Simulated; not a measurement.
# Optical spectrum of Sb2Pt (Geversite), level by level

Aim: to see which settings the spectrum of Sb2Pt (Geversite) depends on, and what each costs.

Program: an electronic-structure code. Level of theory: DFT, PBE, plane-wave PAW, default files, scalar-relativistic, independent-particle optical response without local fields. Results are calculated unless marked as measured.

### 1. Starting point

It takes space group Pa-3 (No. 205, cubic). The conventional cell has a = 6.442 Å, b = 6.442 Å, c = 6.442 Å, α = 90.00°, β = 90.00°, γ = 90.00°. Pt has 6 Sb at 2.67 Å nearest. Sb has 3 Pt at 2.67 Å and 1 Sb at 2.78 Å nearest. Farther neighbours are not listed.

### 2. Spectrum

The spectrum is a sum over vertical transitions between filled and empty bands at the fixed density, so many empty bands are needed.

The input, input.yaml:

```yaml
crystal:
  lattice:
    - [6.4423, 0.0, 0.0]
    - [0.0, 6.4423, 0.0]
    - [0.0, 0.0, 6.4423]
  atoms:
    - { symbol: Pt, position: [0.0, 0.5, 0.5] }
    - { symbol: Pt, position: [0.5, 0.5, 0.0] }
    - { symbol: Pt, position: [0.5, 0.0, 0.5] }
    - { symbol: Pt, position: [0.0, 0.0, 0.0] }
    - { symbol: Sb, position: [0.3753, 0.1247, 0.8753] }
    - { symbol: Sb, position: [0.1247, 0.8753, 0.3753] }
    - { symbol: Sb, position: [0.8753, 0.3753, 0.1247] }
    - { symbol: Sb, position: [0.6247, 0.6247, 0.6247] }
    - { symbol: Sb, position: [0.6247, 0.8753, 0.1247] }
    - { symbol: Sb, position: [0.8753, 0.1247, 0.6247] }
    - { symbol: Sb, position: [0.1247, 0.6247, 0.8753] }
    - { symbol: Sb, position: [0.3753, 0.3753, 0.3753] }
kpoints:
  mp_grid: { grid: [4, 4, 4] }
scf:
  occupations: { method: fermi_dirac, width: 0.05 }
hamiltonian:
  xc: pbe
  pseudopotentials: { kind: paw }
output:
  optics:
    e_range: [0, 14]
    de: 0.05
    sigma: 0.1
    drude_damping: 0.1
    nscf_kmesh: { grid: [4, 4, 4] }
    bands: { spectra_wanted_up_to: 14 }
```

The run is started by

```console
$ dft run input.yaml --threads 4 --pin off --max-ram 8192MiB --backend cpu --events-out ev --progress --plain --runs-dir out
```

Numbers of over 12 decimals in the logs are rounded to 6 here.

Log:

```text
[...]
Crystal: 12 atoms, lattice volume = 267.376 Å³
Basis set: ecut = 420 eV, 5185 PW (Γ)
Bands: 116, of which v1, the nominal top of the filled ones, is band 96 counted from 1 (95 counted from 0)
[...]
Space group: Pa-3 (ITA 205), of the structure as read, at distance tolerance 6.4e-5 Å
k-points: 11 of 64
[...]
SCF 1 converged in 10 iterations: F = -101973.354641 eV  dr2 = 7.52e-12
[...]
SCF converged after 10 iterations
Free energy (F): -101973.354641 eV
[...]
Fermi energy:    14.650501 eV
[...]
(head of the table of spectra)
# intraband_term = drude
# n_periodic_directions = 3
# eps1_interband_at_0(xx yy zz xy xz yz) = 46.806514 46.806514 46.806514 -0.000000 0.000000 0.000000
# eps1_interband_at_0_completed(xx yy zz) = 46.986061 46.986061 46.986061
# k_sum = mesh_cells
# eps2_relative_error = 0.0016
# drude_weight_relative_error = 0.0135
# eps1_interband_at_0_relative_error = 0.0217
# f_sum_interband_n_eff(xx yy zz) = 106.767934 106.767934 106.767934
# f_sum_interband_n_eff_momentum_only(xx yy zz) = 65.609751 65.609751 65.609751
# fermi_ev = 14.644390
# fermi_mp_grid = 4 4 4
# fermi_mp_shift = 0 0 0
# occupation_method = fermi_dirac
# smearing_width_ev = 5e-2
# drude_damping_ev = 1e-1
# drude_plasma_energy_squared_ev2(xx yy zz xy xz yz) = 1.272598 1.272598 1.272598 0.000000 0.000000 0.000000
# drude_plasma_energy_ev(xx yy zz) = 1.128095 1.128095 1.128095
# f_sum_intraband_n_eff(xx yy zz) = 0.246774 0.246774 0.246774
# f_sum_n_eff(xx yy zz) = 107.014708 107.014708 107.014708 of n_electrons = 192.000000
```

It took 6.5 min on 4 threads of Arm Neoverse V1, shared host; peak memory 2.3 GiB; 20 min of CPU time.

Numbers from this step:

```
main peak of the optical conductivity above 1 eV, first axis : 2.612 eV
Drude plasma energy, first axis                              : 1.128 eV
bands summed                                                 : 197
spectra valid up to                                          : 21.89 eV
program's estimate of the k-sum error in Im epsilon          : 0.16 %
electrons in the f-sum                                       : 107.0
```

The Im ε, any direction has structure finer than the step of the table below, so its rows give means over 0.25 eV, whole bins alone (the curve runs from 0.3 to 14 eV). Peaks (eV: height): 1.000: 23.0, 2.300: 38.3.

Im ε, any direction against photon energy; means over each step:

photon energy (eV), Im ε, any direction and a bar:
```
     0.50        8.4 ######
     0.75       12.1 #########
     1.00       21.5 #################
     1.25       18.4 ##############
     1.50       28.6 ######################
     1.75       33.4 ##########################
     2.00       35.8 ############################
     2.25       37.8 ##############################
     2.50       35.3 ############################
     2.75       31.5 #########################
     3.00       26.9 #####################
     3.25       21.0 ################
     3.50       16.4 ############
     3.75       15.0 ###########
     4.00       16.4 #############
     4.25       14.4 ###########
     4.50       10.9 ########
     4.75        9.1 #######
     5.00        8.8 ######
     5.25        8.4 ######
     5.50        8.2 ######
     5.75        7.3 #####
     6.00        6.6 ####
     6.25        6.2 ####
     6.50        5.5 ####
     6.75        5.0 ###
     7.00        4.6 ###
     7.25        4.4 ###
     7.50        4.1 ##
     7.75        4.0 ##
     8.00        3.4 ##
     8.25        3.1 ##
     8.50        3.1 ##
     8.75        3.0 ##
     9.00        2.6 #
     9.25        2.4 #
     9.50        2.2 #
     9.75        2.1 #
    10.00        2.2 #
    10.25        2.2 #
    10.50        2.1 #
    10.75        2.2 #
    11.00        2.0 #
    11.25        1.9 #
    11.50        1.9 #
    11.75        1.8 
    12.00        1.7 
    12.25        1.6 
    12.50        1.5 
    12.75        1.4 
    13.00        1.3 
    13.25        1.2 
    13.50        1.2 
    13.75        1.2
```

### 3. Functional LDA

Another local or semilocal functional on the same cell shows how much of the result is the choice of functional.

This step: DFT, LDA, plane-wave PAW, default files, scalar-relativistic, independent-particle optical response without local fields.

input.yaml, as its differences from that of step 2:

```diff
@@ -23,3 +23,3 @@
 hamiltonian:
-  xc: pbe
+  xc: lda
   pseudopotentials: { kind: paw }
```

Log:

```text
[...]
Crystal: 12 atoms, lattice volume = 267.376 Å³
Basis set: ecut = 420 eV, 5185 PW (Γ)
Bands: 116, of which v1, the nominal top of the filled ones, is band 96 counted from 1 (95 counted from 0)
[...]
k-points: 11 of 64
[...]
SCF 1 converged in 11 iterations: F = -99672.610064 eV  dr2 = 3.29e-12
[...]
SCF converged after 11 iterations
Free energy (F): -99672.610064 eV
[...]
Fermi energy:    14.272886 eV
[...]
(head of the table of spectra)
# intraband_term = drude
# n_periodic_directions = 3
[...]
# eps1_interband_at_0_completed(xx yy zz) = 50.622930 50.622930 50.622930
# k_sum = mesh_cells
# eps2_relative_error = 0.0019
# drude_weight_relative_error = 0.0192
# eps1_interband_at_0_relative_error = 0.0196
# f_sum_interband_n_eff(xx yy zz) = 107.021205 107.021205 107.021205
# f_sum_interband_n_eff_momentum_only(xx yy zz) = 65.580335 65.580335 65.580335
# fermi_ev = 14.271674
# fermi_mp_grid = 4 4 4
# fermi_mp_shift = 0 0 0
# occupation_method = fermi_dirac
# smearing_width_ev = 5e-2
# drude_damping_ev = 1e-1
[...]
# drude_plasma_energy_ev(xx yy zz) = 1.254092 1.254092 1.254092
# f_sum_intraband_n_eff(xx yy zz) = 0.304977 0.304977 0.304977
# f_sum_n_eff(xx yy zz) = 107.326182 107.326182 107.326182 of n_electrons = 192.000000
```

The job ended after 6.4 min (4 threads; peak memory 2.3 GiB).

Read-outs, printed or worked out from the files:

- main peak of the optical conductivity above 1 eV, first axis: 2.602 eV
- Drude plasma energy, first axis: 1.254 eV
- spectra valid up to: 21.91 eV
- program's estimate of the k-sum error in Im epsilon: 0.19 %
- electrons in the f-sum: 107.3

The Im ε has structure finer than the step of the table below, so its rows give means over 0.5 eV, whole bins alone (the curve runs from 0.3 to 14 eV). Peaks (eV: height): base run 1.00: 23.0, 2.30: 38.3; functional LDA 0.95: 25.5, 2.25: 38.5.

The runs together. Im ε against photon energy; means over each step:

```tsv
photon energy (eV)	base run	functional LDA
1.0	19.2	21.0
1.5	27.2	29.1
2.0	35.7	36.4
2.5	35.4	35.2
3.0	26.5	25.9
3.5	16.8	16.3
4.0	15.9	15.9
4.5	11.1	10.9
5.0	8.70	8.66
5.5	8.09	8.01
6.0	6.61	6.49
6.5	5.55	5.43
7.0	4.65	4.57
7.5	4.14	4.07
8.0	3.46	3.40
8.5	3.06	3.06
9.0	2.67	2.60
9.5	2.24	2.21
10.0	2.18	2.18
10.5	2.13	2.12
11.0	2.04	2.06
11.5	1.85	1.86
12.0	1.67	1.68
12.5	1.47	1.48
13.0	1.26	1.27
13.5	1.16	1.17
```

The conductivity's main peak above 1 eV goes from 2.61 to 2.60 eV and the Drude plasma energy along the first axis goes from 1.13 to 1.25 eV, at about the same cost.

### 4. Functional r2SCAN

r2SCAN is a meta-GGA; through the kinetic-energy density it tends to open gaps somewhat over a GGA.

This step: DFT, r2SCAN, plane-wave PAW, default files, scalar-relativistic, independent-particle optical response without local fields.

input.yaml, as its differences from that of step 3:

```diff
@@ -23,3 +23,3 @@
 hamiltonian:
-  xc: lda
+  xc: r2scan
   pseudopotentials: { kind: paw }
```

Log:

```text
[...]
Crystal: 12 atoms, lattice volume = 267.376 Å³
Basis set: ecut = 500 eV, 6763 PW (Γ), exchange–correlation on 192×192×192 points (64 copies of the dense FFT grid, shifted against one another)
Bands: 116, of which v1, the nominal top of the filled ones, is band 96 counted from 1 (95 counted from 0)
[...]
k-points: 11 of 64
[...]
SCF 1 converged in 11 iterations: F = -102146.453961 eV  dr2 = 2.47e-12
[...]
SCF converged after 11 iterations
Free energy (F): -102146.453961 eV
[...]
Fermi energy:    14.552296 eV
[...]
(head of the table of spectra)
# intraband_term = drude
# n_periodic_directions = 3
[...]
# eps1_interband_at_0_completed(xx yy zz) = 33.780148 33.780148 33.780148
# k_sum = mesh_cells
# eps2_relative_error = 0.0026
# drude_weight_relative_error = 0.0132
# eps1_interband_at_0_relative_error = 0.0080
# f_sum_interband_n_eff(xx yy zz) = 112.044410 112.044410 112.044410
# f_sum_interband_n_eff_momentum_only(xx yy zz) = 62.858152 62.858152 62.858152
# fermi_ev = 14.540810
# fermi_mp_grid = 4 4 4
# fermi_mp_shift = 0 0 0
# occupation_method = fermi_dirac
# smearing_width_ev = 5e-2
# drude_damping_ev = 1e-1
[...]
# drude_plasma_energy_ev(xx yy zz) = 0.671961 0.671961 0.671961
# f_sum_intraband_n_eff(xx yy zz) = 0.087558 0.087558 0.087558
# f_sum_n_eff(xx yy zz) = 112.131968 112.131968 112.131968 of n_electrons = 192.000000
```

Wall time 8 min (4 threads); peak memory 2.9 GiB.

Read-outs, printed or worked out from the files:

| Property | Result |
| --- | --- |
| main peak of the optical conductivity above 1 eV, first axis | 2.853 eV |
| Drude plasma energy, first axis | 0.6720 eV |
| spectra valid up to | 22.93 eV |
| program's estimate of the k-sum error in Im epsilon | 0.26 % |
| electrons in the f-sum | 112.1 |

The gap is so small that the smearing puts carriers across it; at a true gap they would be absent, and excitons are missing too.

The Im ε has structure finer than the step of the table below, so its rows give means over 0.5 eV, whole bins alone (the curve runs from 0.3 to 14 eV). Peaks (eV: height): base run 1.00: 23.0, 2.30: 38.3; functional r2SCAN 1.20: 18.4, 2.50: 34.8.

The runs together. The Im ε by photon energy; means over each step:

```tsv
photon energy (eV)	base run	functional r2SCAN
1.0	19.2	12.4
1.5	27.2	17.6
2.0	35.7	29.8
2.5	35.4	33.6
3.0	26.5	28.9
3.5	16.8	20.1
4.0	15.9	14.2
4.5	11.1	13.9
5.0	8.70	8.89
5.5	8.09	8.00
6.0	6.61	7.32
6.5	5.55	6.11
7.0	4.65	5.06
7.5	4.14	4.37
8.0	3.46	3.92
8.5	3.06	3.29
9.0	2.67	2.89
9.5	2.24	2.66
10.0	2.18	2.16
10.5	2.13	2.05
11.0	2.04	2.05
11.5	1.85	2.04
12.0	1.67	1.83
12.5	1.47	1.68
13.0	1.26	1.52
13.5	1.16	1.33
```

The conductivity's main peak above 1 eV goes from 2.61 to 2.85 eV and the Drude plasma energy along the first axis goes from 1.13 to 0.672 eV, at about the same cost.

### 5. Runs side by side

Times are for 4 threads of Arm Neoverse V1, shared host. Results by setting:

```tsv
no.	run	Drude plasma energy, first axis (eV)	main peak of the optical conductivity above 1 eV, first axis (eV)	time	memory (GiB)
1	spectrum	1.128	2.612	6.5 min	2.3
2	functional LDA	1.254	2.602	6.4 min	2.3
3	functional r2SCAN	0.6720	2.853	8 min	2.9
```

### 6. Results

| Property | Result |
| --- | --- |
| main peak of the optical conductivity above 1 eV, first axis | 2.61 eV |
| Drude plasma energy, first axis | 1.13 eV |

In words: The Drude plasma energy along the first axis moves most in “functional r2SCAN” (-40 %) and “functional LDA” (+11 %). Along x the bare Drude plasma energy is 1.1 eV; Re ε first rises through zero at 0.15 eV, far lower, because interband transitions screen the carriers. Im ε is 34 there, so the loss peak at that energy is weak. Across the runs of step 5 the Drude plasma energy, first axis runs from 0.672 eV (functional r2SCAN) to 1.25 eV (functional LDA). In the base run ε includes the program's bounded estimate of what the bands above those summed add. The carriers' damping of 0.1 eV is typed, not computed; at 0.8 eV the carriers give 2 % of Im ε along the first axis; the rest comes from the sum over bands, which at low energy also holds close bands and the noise of the mesh. Spin-orbit coupling is left out although heavy atoms are present. Bands touch or overlap by little at this level, so the carriers are few and their weight hangs on smearing, mesh and functional. The Fermi-Dirac width of 0.05 eV acts as an electron temperature of 580 K in the carriers' term.

[Logs are printed without paths, hosts, clocks, repeated set-up lines and the standing remarks that a program may print on its own settings, such as how far it seeks lower states.]

[Hosts, paths, dates, database ids (printed as entryN), source tags and the programs' standing remarks are cut or masked in the printed files.]
